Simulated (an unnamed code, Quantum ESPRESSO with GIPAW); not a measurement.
# Solid-state NMR of AlPO4 (Berlinite) by GIPAW

The task is to compute the NMR parameters of AlPO4 (Berlinite) site by site.

Solid-state NMR of this phase has given these values. 31P isotropic shift -24 ppm, in “Formation of Geopolymers Using Sodium Silicate Solution and Aluminum Orthophosphate” (2020; PMC7560488). Shifts are on the scales named with the reference lines below. The 27Al shift is 45 ppm against aqueous Al3+, in “On the use of atomistic simulations to aid bulk metallic glasses structural elucidation with solid-state NMR” (2017; PMC5571217), quoting earlier work.

Main program and level: Quantum ESPRESSO with GIPAW 8.0dev (patched build); DFT, PBEsol, plane-wave PAW (pslibrary 1.0.0 recipes), scalar-relativistic, GIPAW; a patched development version of the program.

Report form: the programs' logs are mostly left out.

## 1. The structure

It takes space group P3_221 (No. 154, trigonal). Conventional cell: a = 4.944 Å, b = 4.944 Å, c = 10.950 Å, α = 90.00°, β = 90.00°, γ = 120.00°. P has 4 O at 1.53 to 1.54 Å nearest. Al has 4 O at 1.74 to 1.75 Å nearest. Nearest to O lie 1 P at 1.53 Å and 1 Al at 1.75 Å. O has 1 P at 1.54 Å and 1 Al at 1.74 Å nearest. Farther neighbours and most contacts between anions are not listed.

The cell is an entry of the Crystallography Open Database.

This structure had its atoms relaxed beforehand (DFT, PBEsol, plane-wave PAW, default files (PAW set soft_2), scalar-relativistic, the unnamed code), starting from the database entry, since shieldings follow bond lengths closely.

## 2. Ground state

First the ground state. The response equations take the occupied wavefunctions as exact, so conv_thr is set much tighter than for an energy. No empty states are asked for: the response is solved without them. The mesh has a spacing of 0.37 Å⁻¹ at most. The PAW files were made with ld1.x from the pslibrary 1.0.0 recipes, with GIPAW reconstruction switched on.

File run_scf.py:

```python
from ase import Atoms
from ase.calculators.espresso import Espresso, EspressoProfile

atoms = Atoms(
    ['P', 'P', 'P', 'Al', 'Al', 'Al', 'O', 'O', 'O', 'O', 'O', 'O', 'O', 'O', 'O', 'O', 'O', 'O'],
    cell=[
        [4.94380000, 0.00000000, 0.00000000],
        [-2.47190000, 4.28145639, 0.00000000],
        [0.00000000, 0.00000000, 10.94980000],
    ],
    scaled_positions=[
        [0.53616909, 0.53616909, 0.00000000],
        [-0.00000000, 0.46383091, 0.33333333],
        [0.46383091, 0.00000000, 0.66666667],
        [0.53602909, 0.53602909, 0.50000000],
        [-0.00000000, 0.46397091, 0.83333333],
        [0.46397091, 0.00000000, 0.16666667],
        [0.14994472, 0.73756734, 0.71483002],
        [0.85005528, 0.58762262, 0.95183665],
        [0.58762262, 0.85005528, 0.04816335],
        [0.73756734, 0.14994472, 0.28516998],
        [0.26243266, 0.41237738, 0.38149669],
        [0.41237738, 0.26243266, 0.61850331],
        [0.11747799, 0.70323956, 0.22878815],
        [0.88252201, 0.58576157, 0.43787851],
        [0.58576157, 0.88252201, 0.56212149],
        [0.70323956, 0.11747799, 0.77121185],
        [0.29676044, 0.41423843, 0.89545482],
        [0.41423843, 0.29676044, 0.10454518],
    ],
    pbc=True,
)
atoms.calc = Espresso(
    profile=EspressoProfile(command='mpirun -np 8 pw.x -nk 8', pseudo_dir='./'),
    pseudopotentials={
        'P': 'P.pbesol-n-kjpaw_psl.1.0.0-gipaw.UPF',
        'Al': 'Al.pbesol-n-kjpaw_psl.1.0.0-gipaw.UPF',
        'O': 'O.pbesol-n-kjpaw_psl.1.0.0-gipaw.UPF',
    },
    input_data={
        'control': {'calculation': 'scf', 'prefix': 'x', 'outdir': './tmp/'},
        'system': {'ecutwfc': 55, 'ecutrho': 330, 'nbnd': 48},
        'electrons': {'conv_thr': 1.0e-10, 'mixing_beta': 0.7, 'electron_maxstep': 100},
    },
    kpts=(4, 4, 2),
    koffset=(0, 0, 0),
)
print('energy', atoms.get_potential_energy(), 'eV')
```

ASE writes espresso.pwi from it and starts pw.x, whose log goes to espresso.pwo.

The run is started by

```bash
$ python run_scf.py
```

Hardware: 8 MPI ranks of Arm Neoverse V2, shared host.

It converged in 31 cycles to an estimated accuracy of 4e-11 Ry, on 8 irreducible k-points.

## 3. Magnetic response

The job finds the current that a weak uniform field induces (applied as a long wave, q_gipaw) and the field that this current makes at each nucleus. On atoms with p or d valence electrons much of the paramagnetic part arises close to the nucleus, where the PAW partial waves rebuild the true states. pawproj makes the reconstruction use the PAW data sets' own projectors.

File nmr.in:

```
&inputgipaw
  job = 'nmr'
  prefix = 'x'
  tmp_dir = './tmp/'
  restart_mode = 'from_scratch'
  verbosity = 'low'
  q_gipaw = 0.01
  spline_ps = .true.
  conv_threshold = 1.0d-14
  use_nmr_macroscopic_shape = .false.
  pawproj(1) = .true.
  pawproj(2) = .true.
  pawproj(3) = .true.
/
```

The run is started by

```bash
$ mpirun -np 8 gipaw.x -in nmr.in > nmr.out
```

The f-sum rule is met to 0.0057 of 93.0 (0.006 %). Converged shieldings require that this miss be small, but a small miss does not prove them. gipaw.x warns that with these symmetry operations the susceptibility and the shape term are unreliable; the other terms are not touched.

From the symmetric part of each tensor, with principal values σ11 ≤ σ22 ≤ σ33: σ_iso is their mean, the span is σ33 − σ11 and the skew 3(σ_iso − σ22)/span. (gipaw.x prints an anisotropy in another convention.)

```csv
site,atom no.,atoms in cell,σ_iso (ppm),span (ppm),skew
P,1,3,298.6,8.3,0.01
Al,4,3,507.3,9.3,0.55
O(1),7,6,179.7,89.1,0.89
O(2),13,6,178.1,85.7,0.88
```

The macroscopic shape term is switched off. For a spherical sample the valence susceptibility of this run would add about 8 ppm to every site, a rough estimate, since the susceptibility converges slowly and lacks part of the PAW terms, above all in hexagonal and trigonal cells. Differences within the crystal don't depend on it, but shieldings of different compounds can't be compared to better than a few ppm without it.

In this run the largest span is that of O(1) (site symmetry 1), with principal values 148.4, 153.3 and 237.4 ppm.

How the isotropic values are made up (ppm). The core part is that of the free atom's core; bare is the current of the smooth valence states; the last two are what the PAW spheres add to the diamagnetic and the paramagnetic current:

| site | core | bare | reconstruction, dia | reconstruction, para |
| --- | --- | --- | --- | --- |
| P | 907.9 | -40.3 | -2.0 | -567.0 |
| Al | 765.9 | -17.8 | 2.4 | -243.2 |
| O(1) | 270.5 | 51.2 | 18.3 | -160.3 |
| O(2) | 270.5 | 50.7 | 18.3 | -161.4 |

## 4. Field gradients

27Al and 17O have a quadrupole moment, which couples to the field gradient and broadens the lines. The gradient is a property of the ground-state density and needs no response; it is taken from a second code that counts the whole PAW charge. C_Q = eQV_zz/h, with Q = 0.1466 barn for 27Al, -0.02558 barn for 17O.

This step: DFT, PBEsol, plane-wave PAW, default files (PAW set soft_2), scalar-relativistic, field gradients (unnamed code), on the same atoms.

File input.yaml:

```yaml
crystal:
  lattice:
    - [4.9438, 0.0, 0.0]
    - [-2.4719, 4.2814563912, 0.0]
    - [0.0, 0.0, 10.9498]
  atoms:
    - { symbol: P, position: [0.5361690891, 0.5361690891, 0.0] }
    - { symbol: P, position: [0.0, 0.4638309109, 0.3333333333] }
    - { symbol: P, position: [0.4638309109, 0.0, 0.6666666667] }
    - { symbol: Al, position: [0.5360290884, 0.5360290884, 0.5] }
    - { symbol: Al, position: [0.0, 0.4639709116, 0.8333333333] }
    - { symbol: Al, position: [0.4639709116, 0.0, 0.1666666667] }
    - { symbol: O, position: [0.149944718, 0.7375673398, 0.7148300206] }
    - { symbol: O, position: [0.850055282, 0.5876226218, 0.9518366461] }
    - { symbol: O, position: [0.5876226218, 0.850055282, 0.0481633539] }
    - { symbol: O, position: [0.7375673398, 0.149944718, 0.2851699794] }
    - { symbol: O, position: [0.2624326602, 0.4123773782, 0.3814966872] }
    - { symbol: O, position: [0.4123773782, 0.2624326602, 0.6185033128] }
    - { symbol: O, position: [0.1174779858, 0.7032395565, 0.2287881526] }
    - { symbol: O, position: [0.8825220142, 0.5857615707, 0.4378785141] }
    - { symbol: O, position: [0.5857615707, 0.8825220142, 0.5621214859] }
    - { symbol: O, position: [0.7032395565, 0.1174779858, 0.7712118474] }
    - { symbol: O, position: [0.2967604435, 0.4142384293, 0.8954548193] }
    - { symbol: O, position: [0.4142384293, 0.2967604435, 0.1045451807] }
kpoints:
  mp_grid: { grid: [4, 4, 2] }
scf:
  occupations: { method: fixed }
hamiltonian:
  xc: pbesol
output:
  forces: false
  stress: false
  efg: { quadrupole_moments_barn: { Al: 0.1466, O: -0.02558 } }
```

The run is started by

```bash
$ dft run input.yaml --threads 8 --pin off --max-ram 16384MiB --backend cpu --events-out ev --progress --plain --runs-dir out
```

Elapsed: 1.2 s, on 8 threads; peak memory 0.7 GiB; 7 s of CPU time.

gipaw.x (job efg) gives them too; on PAW files it lacks the augmentation charge of neighbouring atoms. V_zz in 10²¹ V/m²:

```
site  unnamed  gipaw.x  η_Q, first  η_Q, second
   P   0.469    0.459        0.80         0.85
  Al   1.037    0.984        0.35         0.40
O(1)  10.275    9.753        0.15         0.15
O(2)  10.332    9.805        0.20         0.21
```

Gradients over 0.05 agree within 6 %.

Among nuclei of half-integer spin the second-order effect is largest for 17O on O(2) (spin 5/2, C_Q -6.39 MHz): at 9.4 T it moves the centre of gravity of the MAS line by -84 ppm from δ_iso, and by a quarter of that at twice the field, by δ_Q = −(3/40)(C_Q/ν0)²(1 + η²/3)[I(I+1) − 3/4]/[I²(2I−1)²] × 10⁶ ppm with ν0 = 54.3 MHz.

## 5. From shieldings to shifts

Spectra are read against a reference compound, and shifts rise as shieldings fall. A slope other than one corrects for the functional's tendency to overstate or understate differences of shielding.

To turn shieldings into shifts, lines fitted to measured solids are used. 31P: δ = (270.5 − σ) / 1.170, zero at H3PO4 85%, fitted to 8 measured values, from BPO4, CaP2H6O9, CsH2PO4, GaPO4, Li3PO4, Na2PHO4 and NH4H2PO4, with a scatter of 1.1 ppm r.m.s. (this compound left out), on σ without the shape term. Kinds of site that fitted badly were split off after the misses were seen, so the scatter is that of the points kept.

Covalently bonded atoms count as neighbours within 1.18 times the sum of their radii. Otherwise a cation's neighbours lie within 1.2 times its shortest bond (1.3 for large cations, each anion's radius taken off where they differ), and an anion's are the cations that count it.

```csv
site,atom no.,atoms in cell,surroundings,bonds (Å),δ_iso (ppm),C_Q (MHz),η_Q
P,1,3,"PO4, Q4(4Al)",1.536,-24.0,-,-
Al,4,3,AlO4,1.74 to 1.75,-,3.68,0.35
O(1),7,6,"bridging Al-O-P, 140°",1.53 to 1.75,-,-6.36,0.15
O(2),13,6,"bridging Al-O-P, 141°",1.54 to 1.74,-,-6.39,0.20
```

The 2 O sites spread over 1.6 ppm in shielding, from O(2) (least shielded) to O(1).

Simulated spectrum, 31P MAS at 12.5 kHz, 23.5 T (405.4 MHz), lines broadened by 1.2 ppm; rigid lattice, with dipolar and J couplings left out: a single narrow line at -24.0 ppm.

Simulated spectrum: 27Al fast MAS, 9.4 T (104.4 MHz), central transition to second order, lines broadened by 1 ppm; the axis counts ppm from the isotropic position of Al, as −Δσ; rigid lattice, with dipolar and J couplings and satellite transitions left out.

offset (ppm), intensity and a bar:
```
      3.6       0.00 
      2.7       0.00 
      1.9       0.00 
      1.0       0.01 
      0.3       0.01 
     -0.6       0.07 ##
     -1.4       0.40 ############
     -2.2       0.56 #################
     -3.1       0.64 ###################
     -3.9       0.78 ########################
     -4.7       0.99 ##############################
     -4.8       1.00 ##############################
     -5.5       0.86 ##########################
     -6.4       0.73 ######################
     -7.2       0.68 ####################
     -8.0       0.67 ####################
     -8.9       0.69 #####################
     -9.7       0.78 #######################
    -10.5       0.95 ############################
    -10.5       0.95 ############################
    -11.3       0.68 #####################
    -12.2       0.49 ###############
    -13.0       0.41 ############
    -13.8       0.28 ########
    -14.7       0.13 ####
    -15.5       0.11 ###
    -16.3       0.10 ###
    -17.1       0.09 ###
    -18.0       0.09 ###
    -18.8       0.06 ##
    -19.6       0.01 
    -20.4       0.00 
    -21.2       0.00 
    -22.1       0.00 
    -22.9       0.00 
    -23.7       0.00
```

Most prominent maxima (ppm: height): -4.8: 1.00, -10.5: 0.95.

## 6. Other settings and structures

Each row names what was changed: the structure as given shows what the relaxation did; another functional shows how far the paramagnetic term hangs on the exchange-correlation form.

Changes of σ_iso (ppm) against the run above (PBEsol, cutoffs 55 and 330 Ry, mesh 4×4×2).

```
               run  f-sum miss      P     Al  O(1)  O(2)
structure as given      0.0056   +7.0   -0.3  +5.4  +5.4
               LDA      0.0053  -16.6  -11.0  -8.8  -8.6
```

The largest move is -16.6 ppm, on P, from LDA.

## 7. Calculated and measured

```
                 quantity  site  measured  calculated  difference
31P isotropic shift (ppm)     P       -24       -24.0        -0.0
```

Without a fitted line the measured shift still tests the calculation: for an exact theory σ + δ is one number for all compounds of a nucleus, up to the shape term, which is left out of σ and differs by some ppm between compounds.

```
nucleus, site  σ_iso (ppm)  measured δ (ppm)  σ + δ (ppm)  σ + δ of other compounds, same level
     27Al, Al        507.3                45        552.3                           Al2O3 544.9
```

## 8. What came out

```yaml
31p_shift: -24.0 ppm
27al_shielding_without_shape_term: 507.3 ppm
27al_size_of_c_q: 3.68 MHz
17o_shielding_without_shape_term: 178.1, 179.7 ppm
17o_size_of_c_q: 6.39, 6.36 MHz
```

What this shows: 31P has one site (PO4, Q4(4Al)), with isotropic shift -24.0 ppm. For 27Al, σ + δ is 552.3 ppm here and 544.9 ppm in Al2O3: with that reference and slope one the shift would be off by -7.4 ppm. Verdict on the shifts: 31P good, missed by 0.026 ppm at most, within the scatter of its line. A finer mesh and a higher cutoff were not carried through on these files. The largest change with the functional is 16.6 ppm in absolute shielding; part of that drops out once each functional has its own reference line. In PBE checks against another PAW code, field gradients made this way came out 2 to 6 % larger on O (three silicas and corundum) and 10 % smaller on Al (corundum alone). This build of gipaw.x prints that it is not audited and that its numbers are no references by themselves. It also reports spline_ps as false although the input sets it; why was not traced.

[Logs are printed without paths, hosts, clocks, repeated set-up lines and the standing remarks that a program may print on its own settings, such as how far it seeks lower states.]

[Hosts, paths, dates, database ids (printed as entryN), source tags and the programs' standing remarks are cut or masked in the printed files.]

[Where no reference line passes its bar on scatter, no shift is given, so a measured shift of this compound may stand uncompared.]
